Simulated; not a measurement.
**ZrBr (model structure) sheet: optical absorption**

Aim: how much light one layer of ZrBr (model structure) absorbs, and at which energies. The structure is a model built here, which may or may not match a known phase.

Main program and level: unnamed code; DFT, PBE, plane-wave PAW, default files, scalar-relativistic, independent-particle optical response without local fields.

### Step 1. The starting structure

The cell holds 4 atoms: 2 Zr and 2 Br. Its edges and angles: a = 3.609 Å, b = 3.609 Å, c = 38.384 Å, α = 90.0°, β = 90.0°, γ = 60.0°. All Cl replaced by Br in a single layer of ZrCl. Vacuum lies along c. The height across the vacuum is the one that the program set for its solve, not the one typed.

### Step 2. Relaxation

The structure was built or cut out here, so it is relaxed before any spectrum is computed.

This step: DFT, PBE, plane-wave PAW, default files, scalar-relativistic, relaxation.

File input.yaml:

```yaml
crystal:
  lattice:
    - [3.6094296, 0.0, 0.0]
    - [1.8047148, 3.12585773, 0.0]
    - [0.0, 0.0, 22.888944]
  atoms:
    - { symbol: Zr, position: [0.33333333, 0.33333333, 0.54816426] }
    - { symbol: Zr, position: [0.66666667, 0.66666667, 0.45183574] }
    - { symbol: Br, position: [0.0, 0.0, 0.34071272] }
    - { symbol: Br, position: [0.0, 0.0, 0.65928728] }
  periodic: [true, true, false]
kpoints:
  mp_grid: { grid: [9, 9, 1] }
scf:
  occupations: { method: fermi_dirac, width: 0.05 }
hamiltonian:
  xc: pbe
  pseudopotentials: { kind: paw }
output:
  forces: true
  stress: true
relax:
  f_tol: 0.02
  max_steps: 50
  cell: {}
```

Run with:

```console
dft run input.yaml --threads 4 --pin off --max-ram 8192MiB --backend cpu --events-out ev --progress --plain --runs-dir out
```

Numbers of over 12 decimals in the logs are rounded to 6 here.

Output:

```text
Warning: crystal.periodic: the lattice vector that does not repeat stood 0.000° off the slab's normal, 22.889 Å along it as the deck builds it. The run solves the slab on a vector along the normal, 38.384 Å long, with every atom where it was (on the deck's vector they left 15.60 Å outside them, and the widest stretch free of ions among them is 2.54 Å). A fractional position that the run reports is one of the run's ce [...]
crystal.periodic: the lattice vector that does not repeat stood 0.000° off the slab's normal, 22.889 Å along it as the deck builds it. The run solves the slab on a vector along the normal, 38.384 Å long, with every atom where it was (on the deck's vector they left 15.60 Å outside them, and the widest stretch free of ions among them is 2.54 Å). A fractional position that the run reports is one of the run's cell, which [...]
Engine: dft, x86_64-unknown-linux-gnu
Pseudopotentials: kind: paw
Pseudopotential: Zr, paw, valence charge 12, recommended cutoff 420 eV (normal), Zr.paw
Pseudopotential: Br, paw, valence charge 7, recommended cutoff 420 eV (normal), Br.paw
Functional definition: PBE
  parameter kappa = 0.804
  parameter beta = 0.066725
  exchange = pbe_x(kappa = kappa, mu = beta*pi^2/3)
  correlation = pbe_c(beta = beta)
Crystal: 4 atoms, lattice volume = 433.066 Å³
Basis set: ecut = 420 eV, 8361 PW (Γ), exchange–correlation on 50×50×540 points (8 copies of the dense FFT grid, shifted against one another)
Bands: 23, of which v1, the nominal top of the filled ones, is band 19 counted from 1 (18 counted from 0)
Symmetry: 12 space group operations
Space group: P-3m1 (ITA 164), of the structure as read, at distance tolerance 7.6e-5 Å
k-points: 12 of 81
Non-local potential: Zr, projectors of the file, l = 0: 3, l = 1: 2, l = 2: 2, l = 3: 2
Non-local potential: Br, projectors of the file, l = 0: 2, l = 1: 2, l = 2: 2
PAW form: soft (Blöchl's): semilocal exchange-correlation on the pseudo side does not see the compensation charge
PAW one-centre angular grid: Zr, 590 points (default); XC on 64 Gauss nodes
PAW one-centre angular grid: Br, 110 points (default); XC on 64 Gauss nodes
Initial density: superposition of atomic densities (neutral atoms: chi_scale 0, normalization atom), corrected by the library's trained network
Initial wavefunctions: pseudopotential atomic-orbital guess
Functional: x = pbe(κ = 0.804, μ = 0.219515), c = pbe(β = 0.066725)
SCF iter   1: F=—  HF=-13935.903656 eV  |F-HF|=—  |Δ(HF+E_count)|=         —  Δρ=1.75e-3  dr2=7.19e-3  ethr=1.77e-3  ⟨swp⟩=10.9  Hψ=1847  notcnv=0
preconditioner: auto → LDOS  [insulator: Δε(μ)=0.182 eV  Ē_g=5.424 eV  σ=0.050 eV  W_gap=0.70  n_scr=22 (ndim 8)  ℏωp=8.4 eV  f_vac=0.710  D(μ)=0.87/eV (n_scr^D=6)  ε∞_Penn≈3.4  β→1.0]
SCF iter   2: F=—  HF=-13935.911230 eV  |F-HF|=—  |Δ(HF+E_count)|=   7.57e-3  Δρ=5.43e-4  dr2=1.97e-3  ethr=1.89e-5  ⟨swp⟩=3.3  Hψ=821  notcnv=0
SCF iter   3: F=—  HF=-13935.910940 eV  |F-HF|=—  |Δ(HF+E_count)|=   2.90e-4  Δρ=3.16e-4  dr2=1.87e-3  ethr=5.17e-6  ⟨swp⟩=2.8  Hψ=554  notcnv=0
SCF iter   4: F=—  HF=-13935.910786 eV  |F-HF|=—  |Δ(HF+E_count)|=   1.55e-4  Δρ=1.78e-4  dr2=5.84e-4  ethr=4.92e-6  ⟨swp⟩=2.5  Hψ=401  notcnv=0
SCF iter   5: F=—  HF=-13935.910706 eV  |F-HF|=—  |Δ(HF+E_count)|=   8.00e-5  Δρ=8.65e-5  dr2=1.17e-4  ethr=1.54e-6  ⟨swp⟩=2.2  Hψ=490  notcnv=0
SCF iter   6: F=—  HF=-13935.910688 eV  |F-HF|=—  |Δ(HF+E_count)|=   1.71e-5  Δρ=1.46e-5  dr2=3.83e-6  ethr=3.07e-7  ⟨swp⟩=3.1  Hψ=519  notcnv=0
SCF iter   7: F=—  HF=-13935.910734 eV  |F-HF|=—  |Δ(HF+E_count)|=   4.55e-5  Δρ=5.81e-6  dr2=6.90e-7  ethr=1.01e-8  ⟨swp⟩=2.8  Hψ=502  notcnv=0
SCF iter   8: F=-13935.910734 eV  HF=-13935.910734 eV  |F-HF|=5.58e-8  |Δ(HF+E_count)|=   1.59e-8  Δρ=2.38e-6  dr2=6.76e-8  ethr=2.63e-10  ⟨swp⟩=5.5  Hψ=1574  notcnv=0
SCF 1 converged in 8 iterations: F = -13935.910734 eV  dr2 = 6.76e-8
  greatest PAW one-centre occupation: 0.996 electrons in one spin orbital (limit 2), on the Zr atom at site 1 (counted from 0), in its partial waves of l = 0
relax step   1: F+E_penalty+E_count = -13935.91073382 eV  Δ(F+E_penalty+E_count) = +0.000e0 eV  max|allowed force component| = 3.286e0 eV/Å  Δτ_max = 0.0000 Å  P = -4.814 N/m  Ω = 433.066 Å³  fix = [c, alpha, beta]  reactions: c -0.000 N/m  (8 SCF iters, dr2 threshold 1.00e-7 eV, accepted)
Crystal: 4 atoms, lattice volume = 428.929 Å³
Basis set: ecut = 420 eV, 8241 PW (Γ), exchange–correlation on 50×50×540 points (8 copies of the dense FFT grid, shifted against one another)
Initial density: handed on by an earlier stage of this run
Initial wavefunctions: those handed on with the density
SCF iter   1: F=—  HF=-13937.560905 eV  |F-HF|=—  |Δ(HF+E_count)|=         —  Δρ=7.76e-3  dr2=1.49e0  ethr=3.10e-3  ⟨swp⟩=15.6  Hψ=2136  notcnv=0
preconditioner: auto → LDOS  [metal: Δε(μ)=0.077 eV  Ē_g=6.131 eV  σ=0.050 eV  W_gap=0.37  n_scr=22 (ndim 8)  ℏωp=8.4 eV  f_vac=0.721  D(μ)=1.59/eV (n_scr^D=10)  β→1.0]
SCF iter   2: F=—  HF=-13938.459553 eV  |F-HF|=—  |Δ(HF+E_count)|=   8.99e-1  Δρ=1.34e-2  dr2=6.11e0  ethr=3.10e-3  ⟨swp⟩=4.6  Hψ=660  notcnv=0  recentre
SCF iter   3: F=—  HF=-13937.339295 eV  |F-HF|=—  |Δ(HF+E_count)|=    1.12e0  Δρ=1.95e-3  dr2=2.70e-2  ethr=3.10e-3  ⟨swp⟩=3.9  Hψ=644  notcnv=0
SCF iter   4: F=—  HF=-13937.335065 eV  |F-HF|=—  |Δ(HF+E_count)|=   4.23e-3  Δρ=7.01e-4  dr2=3.54e-3  ethr=7.11e-5  ⟨swp⟩=3.5  Hψ=690  notcnv=0
SCF iter   5: F=—  HF=-13937.334725 eV  |F-HF|=—  |Δ(HF+E_count)|=   3.40e-4  Δρ=2.22e-4  dr2=4.56e-4  ethr=9.32e-6  ⟨swp⟩=3.2  Hψ=515  notcnv=0
SCF iter   6: F=—  HF=-13937.334805 eV  |F-HF|=—  |Δ(HF+E_count)|=   8.02e-5  Δρ=6.49e-5  dr2=6.65e-5  ethr=1.20e-6  ⟨swp⟩=3.0  Hψ=570  notcnv=0
SCF iter   7: F=—  HF=-13937.334847 eV  |F-HF|=—  |Δ(HF+E_count)|=   4.20e-5  Δρ=1.20e-5  dr2=1.16e-6  ethr=1.75e-7  ⟨swp⟩=2.8  Hψ=456  notcnv=0
SCF iter   8: F=-13937.334847 eV  HF=-13937.334847 eV  |F-HF|=2.87e-8  |Δ(HF+E_count)|=   1.21e-7  Δρ=2.22e-6  dr2=1.02e-7  ethr=1.05e-9  ⟨swp⟩=7.6  Hψ=1426  notcnv=0
SCF 2 converged in 8 iterations: F = -13937.334847 eV  dr2 = 1.02e-7
relax step   2: F+E_penalty+E_count = -13937.33484728 eV  Δ(F+E_penalty+E_count) = -1.424e0 eV  max|allowed force component| = 1.594e0 eV/Å  Δτ_max = 0.1952 Å  P = -5.801 N/m  Ω = 428.929 Å³  energy of the carried Pulay correction = +8.235e-5 eV  fix = [c, alpha, beta]  reactions: c -0.000 N/m  (8 SCF iters, dr2 threshold 4.00e-7 eV, accepted)
Crystal: 4 atoms, lattice volume = 422.713 Å³
Basis set: ecut = 420 eV, 8151 PW (Γ), exchange–correlation on 50×50×540 points (8 copies of the dense FFT grid, shifted against one another)
iter 1 solved again at ethr=1.46e-3 eV; its pass at ethr=3.10e-3 eV (dr2=5.56e-1 eV) is discarded
SCF iter   1: F=—  HF=-13937.938572 eV  |F-HF|=—  |Δ(HF+E_count)|=         —  Δρ=4.82e-3  dr2=5.49e-1  ethr=1.46e-3  ⟨swp⟩=2.0  Hψ=2356  notcnv=0
preconditioner: auto → LDOS  [metal: Δε(μ)=0.066 eV  Ē_g=4.566 eV  σ=0.050 eV  W_gap=0.32  n_scr=22 (ndim 8)  ℏωp=7.7 eV  f_vac=0.732  D(μ)=1.69/eV (n_scr^D=10)  β→1.0]
SCF iter   2: F=—  HF=-13938.163372 eV  |F-HF|=—  |Δ(HF+E_count)|=   2.25e-1  Δρ=7.67e-3  dr2=1.72e0  ethr=1.45e-3  ⟨swp⟩=4.4  Hψ=650  notcnv=0  recentre
SCF iter   3: F=—  HF=-13937.854370 eV  |F-HF|=—  |Δ(HF+E_count)|=   3.09e-1  Δρ=7.98e-4  dr2=1.24e-2  ethr=1.45e-3  ⟨swp⟩=3.5  Hψ=626  notcnv=0
SCF iter   4: F=—  HF=-13937.850042 eV  |F-HF|=—  |Δ(HF+E_count)|=   4.33e-3  Δρ=2.22e-4  dr2=3.32e-4  ethr=3.27e-5  ⟨swp⟩=3.5  Hψ=633  notcnv=0
SCF iter   5: F=—  HF=-13937.850118 eV  |F-HF|=—  |Δ(HF+E_count)|=   7.53e-5  Δρ=6.19e-5  dr2=2.75e-5  ethr=8.74e-7  ⟨swp⟩=3.1  Hψ=527  notcnv=0
SCF iter   6: F=—  HF=-13937.850127 eV  |F-HF|=—  |Δ(HF+E_count)|=   8.99e-6  Δρ=2.00e-5  dr2=3.00e-6  ethr=7.24e-8  ⟨swp⟩=3.1  Hψ=556  notcnv=0
SCF iter   7: F=-13937.850127 eV  HF=-13937.850127 eV  |F-HF|=3.91e-8  |Δ(HF+E_count)|=   7.38e-7  Δρ=5.55e-6  dr2=2.03e-7  ethr=1.05e-9  ⟨swp⟩=7.5  Hψ=1460  notcnv=0
SCF 3 converged in 7 iterations: F = -13937.850127 eV  dr2 = 2.03e-7
relax step   3: F+E_penalty+E_count = -13937.85012733 eV  Δ(F+E_penalty+E_count) = -5.153e-1 eV  max|allowed force component| = 7.121e-1 eV/Å  Δτ_max = 0.1953 Å  P = -3.711 N/m  Ω = 422.713 Å³  energy of the carried Pulay correction = +2.075e-4 eV  fix = [c, alpha, beta]  reactions: c -0.000 N/m  (7 SCF iters, dr2 threshold 4.00e-7 eV, accepted)
[...]
relax step   4: F+E_penalty+E_count = -13938.07312429 eV  Δ(F+E_penalty+E_count) = -2.230e-1 eV  max|allowed force component| = 6.261e-1 eV/Å  Δτ_max = 0.1950 Å  P = +0.232 N/m  Ω = 414.068 Å³  energy of the carried Pulay correction = +3.847e-4 eV  fix = [c, alpha, beta]  reactions: c +0.000 N/m  (8 SCF iters, dr2 threshold 4.00e-7 eV, accepted)
[...]
relax step   5: F+E_penalty+E_count = -13938.09408906 eV  Δ(F+E_penalty+E_count) = -2.096e-2 eV  max|allowed force component| = 1.474e-1 eV/Å  Δτ_max = 0.0493 Å  P = +0.008 N/m  Ω = 416.336 Å³  energy of the carried Pulay correction = +3.379e-4 eV  fix = [c, alpha, beta]  reactions: c +0.000 N/m  (7 SCF iters, dr2 threshold 4.00e-7 eV, accepted)
[...]
relax step   6: F+E_penalty+E_count = -13938.09617367 eV  Δ(F+E_penalty+E_count) = -2.085e-3 eV  max|allowed force component| = 1.347e-2 eV/Å  Δτ_max = 0.0185 Å  P = -0.096 N/m  Ω = 415.544 Å³  energy of the carried Pulay correction = +3.542e-4 eV  fix = [c, alpha, beta]  reactions: c -0.000 N/m  (6 SCF iters, dr2 threshold 4.00e-7 eV, accepted)
[...]
relax step   7: F+E_penalty+E_count = -13938.09624670 eV  Δ(F+E_penalty+E_count) = -7.303e-5 eV  max|allowed force component| = 1.262e-3 eV/Å  Δτ_max = 0.0026 Å  P = -0.002 N/m  Ω = 415.237 Å³  energy of the carried Pulay correction = +3.606e-4 eV  fix = [c, alpha, beta]  reactions: c -0.000 N/m  (5 SCF iters, dr2 threshold 7.75e-9 eV, accepted)
Basis set: ecut = 420 eV, 8031 PW (Γ), exchange–correlation on 48×48×540 points (8 copies of the dense FFT grid, shifted against one another)
Initial wavefunctions: pseudopotential atomic-orbital guess (no wavefunctions were taken with the density)
iter 1 solved again at ethr=9.09e-8 eV; its pass at ethr=3.10e-3 eV (dr2=3.46e-5 eV) is discarded
SCF iter   1: F=—  HF=-13938.095806 eV  |F-HF|=—  |Δ(HF+E_count)|=         —  Δρ=1.77e-5  dr2=1.66e-7  ethr=9.09e-8  ⟨swp⟩=7.4  Hψ=3400  notcnv=0
preconditioner: auto → LDOS  [insulator: Δε(μ)=0.319 eV  Ē_g=5.142 eV  σ=0.050 eV  W_gap=0.88  n_scr=22 (ndim 8)  ℏωp=7.7 eV  f_vac=0.740  D(μ)=0.53/eV (n_scr^D=4)  ε∞_Penn≈3.3  β→1.0]
SCF iter   2: F=—  HF=-13938.095832 eV  |F-HF|=—  |Δ(HF+E_count)|=   2.66e-5  Δρ=2.01e-6  dr2=1.14e-8  ethr=4.37e-10  ⟨swp⟩=4.6  Hψ=861  notcnv=0
SCF iter   3: F=—  HF=-13938.095832 eV  |F-HF|=—  |Δ(HF+E_count)|=   1.13e-9  Δρ=7.15e-7  dr2=9.16e-9  ethr=2.99e-11  ⟨swp⟩=2.8  Hψ=580  notcnv=0
SCF iter   4: F=—  HF=-13938.095832 eV  |F-HF|=—  |Δ(HF+E_count)|=  9.46e-11  Δρ=4.50e-7  dr2=4.05e-9  ethr=2.41e-11  ⟨swp⟩=3.2  Hψ=509  notcnv=0
SCF iter   5: F=—  HF=-13938.095832 eV  |F-HF|=—  |Δ(HF+E_count)|=  4.17e-10  Δρ=1.81e-7  dr2=6.53e-10  ethr=1.06e-11  ⟨swp⟩=2.4  Hψ=427  notcnv=0
SCF iter   6: F=—  HF=-13938.095832 eV  |F-HF|=—  |Δ(HF+E_count)|=  7.28e-12  Δρ=5.02e-8  dr2=4.99e-11  ethr=1.72e-12  ⟨swp⟩=2.8  Hψ=531  notcnv=0
SCF iter   7: F=-13938.095832 eV  HF=-13938.095832 eV  |F-HF|=2.55e-11  |Δ(HF+E_count)|=  9.09e-12  Δρ=1.19e-8  dr2=1.25e-12  ethr=1.00e-12  ⟨swp⟩=9.8  Hψ=1833  notcnv=0
SCF 8 converged in 7 iterations: F = -13938.095832 eV  dr2 = 1.25e-12
relax step   8: F+E_penalty+E_count = -13938.09583230 eV  Δ(F+E_penalty+E_count) = +4.144e-4 eV  max|allowed force component| = 1.324e-3 eV/Å  Δτ_max = 0.0000 Å  P = -0.000 N/m  Ω = 415.237 Å³  fix = [c, alpha, beta]  reactions: c -0.000 N/m  stress off target by 1.99e-4 N/m on what of the cell is left free  SCF on the basis re-selected at this cell (its energy is not comparable with the rows above)  (7 SCF iters)
basis re-selected at this cell: Δ(F+E_penalty+E_count) = +4.144e-4 eV, ΔP = +0.002 N/m vs the last step (what re-selecting the basis moved, of the pressure what is left beyond the Pulay correction that the steps carried, after the strain that the cell walked since its last selection, with what the two solves' SCF thresholds leave and, on support functions, any second-order correction that the steps lacked; it is no measure of the basis error at this ecutwfc). The dense FFT grid was sized anew with the basis: this SCF ran on 24×24×270 points, the steps before it on 25×25×270, so part of this shift can come from that change (see relax.cell in the input reference). [rest of the remark cut]
SCF converged after 7 iterations
Free energy (F): -13938.095832 eV
Harris-Foulkes:  -13938.095832 eV  (|F-HF|=2.55e-11)
Internal energy: -13938.090443 eV  (E = F + TS)
E sigma→0 (E₀):  -13938.093138 eV
Entropy (-TS):   -0.005389 eV (-1.347 meV/atom)
Fermi energy:    -3.556717 eV
--- Per-component energies (eV) ---
  E_band       = -804.956197
  E_kinetic    = 930.410640
  E_local      = -87837.386289  (includes V_loc(G=0)·N_el)
  E_nonlocal   = 300.195177
  E_hartree    = 43286.923241
  E_xc         = -851.799720
  E_vxc        = -588.364387  (∫ρ·V_xc dr)
  E_paw        = -10401.158592  (= ΣΔE_a)
  E_vpaw       = -183.658033  (= ΣTr[D̂ρ^β])
  E_aug_tail   = 0.000046  (compensation charges beyond the density's cutoff)
  E_ewald      = 40634.725053
  E_smearing   = -0.005389  (= −TS)
  E_closure    = -0.000000  (closes the sum)
  Σ components = -13938.095832   (vs F -13938.095832, Δ=0.00e0)
--- Forces (eV/Å), atoms counted from 1 ---
  atom   1  Zr     0.00000000    -0.00000000    -0.00115391
  atom   2  Zr     0.00000000     0.00000000     0.00115391
  atom   3  Br     0.00000000     0.00000000    -0.00132396
  atom   4  Br     0.00000000    -0.00000000     0.00132396
  max |Σ_I F_I| component: 5.78e-18 eV/Å
--- 2D stress c σ (N/m, compression-positive) ---
       -0.000199      -0.000000      -0.000000
       -0.000000      -0.000199      -0.000000
       -0.000000      -0.000000      -0.000000
  P = ½ c Tr σ = -0.0002 N/m
--- Relaxed structure (7 steps of the walk, 7 accepted, 1 SCFs on fresh bases) ---
  F+E_penalty+E_count = -13938.09583230 eV   max|allowed force component| = 1.324e-3 eV/Å   (the final SCF, on the basis selected at the relaxed cell)
  cell:  # Å, volume = 415.2367 Å³
    - [3.534348, 0, 0]
    - [1.767174, 3.060835, 0]
    - [0, 0, 38.383671]
  atoms:
    - { symbol: Zr, position: [0.333333, 0.333333, 0.328693] }
    - { symbol: Zr, position: [0.666667, 0.666667, 0.267627] }
    - { symbol: Br, position: [1.194755787525028e-17, 0, 0.218353] }
    - { symbol: Br, position: [-1.1947557875250282e-17, 0, 0.377967] }
```

The job ended after 19 s (4 threads of Intel Xeon Platinum 8559C (Emerald Rapids), shared host; peak memory 0.83 GiB).

With the open boundary the program solves in a cell lengthened to 38.4 Å along the normal; volumes below are of that cell.

Step by step:

```csv
step,energy less that of the first step (eV),largest force component (eV/Å),volume (Å³)
1,0.0000,3.2860,433.07
2,-1.4241,1.5937,428.93
3,-1.9394,0.7121,422.71
4,-2.1624,0.6261,414.07
5,-2.1834,0.1474,416.34
6,-2.1854,0.0135,415.54
7,-2.1855,0.0013,415.24
8*,-2.1851,0.0013,415.24
```

Relaxation steps marked * repeat the geometry before them on a plane-wave basis chosen anew for their cell, so energy and pressure can jump there.

The run keeps the 12 symmetry operations that it works with, so distortions that break them were not tested.

| cell as run | before | after | change |
| --- | --- | --- | --- |
| a (Å) | 3.609 | 3.534 | -2.1 % |
| b (Å) | 3.609 | 3.534 | -2.1 % |

The atoms that moved most (Å, along periodic axes as changes of fractional coordinates times the final cell, across vacuum about the mean position):

```
atom     dx     dy      dz  length
 Br3  0.000  0.000   0.583   0.583
 Br4  0.000  0.000  -0.583   0.583
 Zr2  0.000  0.000  -0.070   0.070
 Zr1  0.000  0.000   0.070   0.070
```

The relaxed structure:

```cif
data_structure
_symmetry_space_group_name_H-M 'P 1'
_symmetry_Int_Tables_number 1
_cell_length_a 3.5343
_cell_length_b 3.5343
_cell_length_c 38.3837
_cell_angle_alpha 90.000
_cell_angle_beta 90.000
_cell_angle_gamma 60.000
_cell_volume 415.24
loop_
_atom_site_label
_atom_site_type_symbol
_atom_site_fract_x
_atom_site_fract_y
_atom_site_fract_z
_atom_site_occupancy
Zr1 Zr 0.33333 0.33333 0.32869 1
Zr2 Zr 0.66667 0.66667 0.26763 1
Br3 Br 0.00000 0.00000 0.21835 1
Br4 Br 0.00000 0.00000 0.37797 1
```

The relaxation ends with a largest force component of 0.0013 eV/Å.

(Continued in part 2 of 2.)

[Logs are printed without paths, hosts, clocks, repeated set-up lines and the standing remarks that a program may print on its own settings, such as how far it seeks lower states.]

[Hosts, paths, dates, database ids (printed as entryN), source tags and the programs' standing remarks are cut or masked in the printed files.]
